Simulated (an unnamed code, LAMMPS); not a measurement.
# Settings and their price: Zn2+ PF6- in diethyl carbonate and dimethoxyethane at 400 K (128 atoms)

Density of this cell: 1.42 g/cm³. The cell holds 128 atoms: 25 C, 13 O, 60 H, 4 P, 24 F and 2 Zn. Cell: a = 11.437 Å, b = 11.437 Å, c = 11.437 Å, α = 90.0°, β = 90.0°, γ = 90.0°. 1 diethyl carbonate, 5 dimethoxyethane, 2 Zn2+, 4 PF6- placed at random, at 1.42 g/cm³; overlaps pushed apart, then 10 ps at 550 K with stiff harmonic cages for PF6 and BF4 with UFF radii; divalent ions of Li, Roberts, Chakravorty and Merz (J. Chem. Theory Comput. 9, 2733 (2013)); MMFF94 bonds, angles, torsions, charges and radii (Halgren, J. Comput. Chem. 17, 490 (1996)) in harmonic and 12-6 forms; charges of ions scaled by 0.8. Snapshot after 30 ps at 400 K and fixed volume.

Geometry: as in the input.

Reference run: Kohn-Sham DFT, PBE+D3(BJ), PAW (set soft_2), plane waves (unnamed code), cutoff 420 eV, Γ point, fixed occupations.

* r.m.s. force component: 1.133 eV/Å
* pressure: 3.876 GPa
* gap (highest filled to lowest empty level): 4.072 eV
* SCF cycles: 10
* time: 22 s on 4 threads of Arm Neoverse V2, shared host

**Question.** The same geometry is run again with each of these changes. How far do the results move, and how long does each run take?
- functional r2SCAN+D3(BJ) (500 eV)
- support functions low
- dispersion D3(BJ)+ATM
- accuracy high
- scf.n_extra_bands = 16

Each row is set against the plane-wave reference (Kohn-Sham DFT, PBE+D3(BJ), PAW (set soft_2), plane waves; r.m.s. force component 1.13 eV/Å). Energies are set beside the reference only for runs with its functional, potentials and electron count. Times are for 4 threads of Arm Neoverse V2, shared host. The reference's time includes grids, which some other runs skip.

| run | Δ force, r.m.s. (meV/Å) | share of r.m.s. force (%) | Δ energy (meV/atom) | Δ pressure (GPa) | Δ gap (eV) | cycles | time | host memory (GiB) |
| --- | --- | --- | --- | --- | --- | --- | --- | --- |
| reference | - | - | - | - | - | 10 | 22 s | 1.9 |
| functional r2SCAN+D3(BJ) (500 eV) | 200 | 17.7 | - | -2.25 | 0.545 | 11 | 58 s | 4.3 |
| support functions low | 5.33 | 0.470 | -4.79 | -0.0199 | -0.001 | 19 | 3.4 min | 3.6 |
| dispersion D3(BJ)+ATM | 0.298 | 0.0263 | - | 0.0506 | 0 | 10 | 21 s | 1.9 |
| accuracy high | 0.013 | 0.0011 | 0 | 0 | 1.0e-4 | 13 | 24 s | 2.0 |
| scf.n_extra_bands = 16 | 0.018 | 0.0016 | 0 | 0 | 0 | 11 | 16 s | 1.6 |

Among the changes of functional, dispersion, potentials or spin set against this reference, functional r2SCAN+D3(BJ) (500 eV) moves the forces most, by 200 meV/Å r.m.s. (18 %). Among numerical settings the force difference runs from 0.013 meV/Å (accuracy high) to 5.3 meV/Å (support functions low). At 128 atoms the run with support functions low takes roughly 9.4 times the time of plane waves (whose run also made extra analyses, so the like-for-like ratio is larger), in 19 SCF cycles against 10. Differences between support functions and plane waves include what basis error the plane-wave run still has. 

[Hosts, paths, dates, database ids (printed as entryN), source tags and the programs' standing remarks are cut or masked in the printed files.]

[The MMFF94 radii named for the starting cell were scaled by 0.96; in molecules described by MMFF94, hydrogen bound to N, O or S took a small fixed 12-6 site in their place.]
